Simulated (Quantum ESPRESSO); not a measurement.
# Calculated records

```cif
data_tan
_symmetry_space_group_name_H-M 'P 1'
_symmetry_Int_Tables_number 1
_cell_length_a 3.0816
_cell_length_b 4.3580
_cell_length_c 23.8950
_cell_angle_alpha 90.000
_cell_angle_beta 90.000
_cell_angle_gamma 135.000
_cell_volume 226.91
loop_
_atom_site_label
_atom_site_type_symbol
_atom_site_fract_x
_atom_site_fract_y
_atom_site_fract_z
_atom_site_occupancy
N1 N 0.00000 0.00000 0.73844 1
Ta2 Ta 0.00000 0.50000 0.72355 1
N3 N 0.00000 0.50000 0.63668 1
Ta4 Ta 0.00000 0.00000 0.64050 1
N5 N 0.00000 0.00000 0.54560 1
Ta6 Ta 0.00000 0.50000 0.54560 1
N7 N 0.00000 0.50000 0.45440 1
Ta8 Ta 0.00000 0.00000 0.45440 1
N9 N 0.00000 0.00000 0.36332 1
Ta10 Ta 0.00000 0.50000 0.35950 1
Ta11 Ta 0.00000 0.00000 0.27645 1
N12 N 0.00000 0.50000 0.26156 1
_calc_subject 'The (100) face of rock-salt TaN (12-atom slab): surface electronic structure'
_calc_method 'DFT, PBEsol, plane waves, ultrasoft GBRV pseudopotentials, scalar-relativistic'
_calc_program 'Quantum ESPRESSO 7.5'
_calc_settings_of_one_run 'cutoff 544.2 eV, 12×12×1 k-mesh, fd occupations, smearing width 0.02 eV, gbrv-pbesol-1.5, 66 bands, photon energies (21.2, 150, 1253.6, 1486.7, 8047.8) eV, gaussian fwhm 0.45 eV, lorentzian fwhm at zero 0.2 eV, lorentzian slope 0.05 eV per eV, sample temperature 20 K, light unpolarised, analyser angle 54.7 deg from the beam (unpolarised) or the polarisation (linear), emission gaussian fwhm 0.2 eV, emission angle 60 deg from the normal, DOS method Gaussian, starting moments 0 -0.6 0 -0.6 0 -0.6 0 -0.6 0 -0.6 0.6 0 μB'
_calc_notes 'Spin–orbit coupling is left out, which matters for the heavy atoms here.'
_calc_work_function '3.19 eV'
_calc_ta_5d_centre_of_the_filled_part_above_minus_10_ev_from_the_plotted_curve_layer_3 '-4.70 eV'
_calc_ta_5d_centre_of_the_filled_part_above_minus_10_ev_from_the_plotted_curve_middle '-4.70 eV'
_calc_ta_5d_centre_of_the_filled_part_above_minus_10_ev_from_the_plotted_curve_layer_1 '-4.24 eV'
```

Wall times in the study that this comes from, which may hold more runs than are used here (TaN, 12 atoms, cutoff 544.2 eV), on shared hosts:

| program | run | level | k-mesh | hardware | wall time |
| --- | --- | --- | --- | --- | --- |
| Quantum ESPRESSO's pw.x | relaxation of atoms | PBEsol, spin-polarised | 10×10×1 | 4 MPI ranks of Arm Neoverse V2 | 35 min |
| Quantum ESPRESSO's pw.x | SCF | PBEsol, spin-polarised | 12×12×1 | 4 MPI ranks of Arm Neoverse V2 | 4.7 min |
| Quantum ESPRESSO's pp.x and average.x | post-processing | PBEsol | 12×12×1 | 1 thread of Arm Neoverse V2 | 2.9 s |
| Quantum ESPRESSO's projwfc.x | projections | PBEsol | 12×12×1 | 4 MPI ranks of Arm Neoverse V2 | 5.2 s |
| Quantum ESPRESSO's pw.x | bands at fixed density | PBEsol, spin-polarised | – | 4 MPI ranks of Arm Neoverse V2 | 2.6 min |

Each time is that of one step. Some steps read the files of earlier runs, which need not all be listed here.

[Logs are printed without paths, hosts, clocks, repeated set-up lines and the standing remarks that a program may print on its own settings, such as how far it seeks lower states.]

[Hosts, paths, dates, database ids (printed as entryN), source tags and the programs' standing remarks are cut or masked in the printed files.]

[Maps of the electrostatic potential energy from the unnamed code leave out the sawtooth potential of an applied field or a dipole correction, so their vacuum need not be flat; work functions include it.]
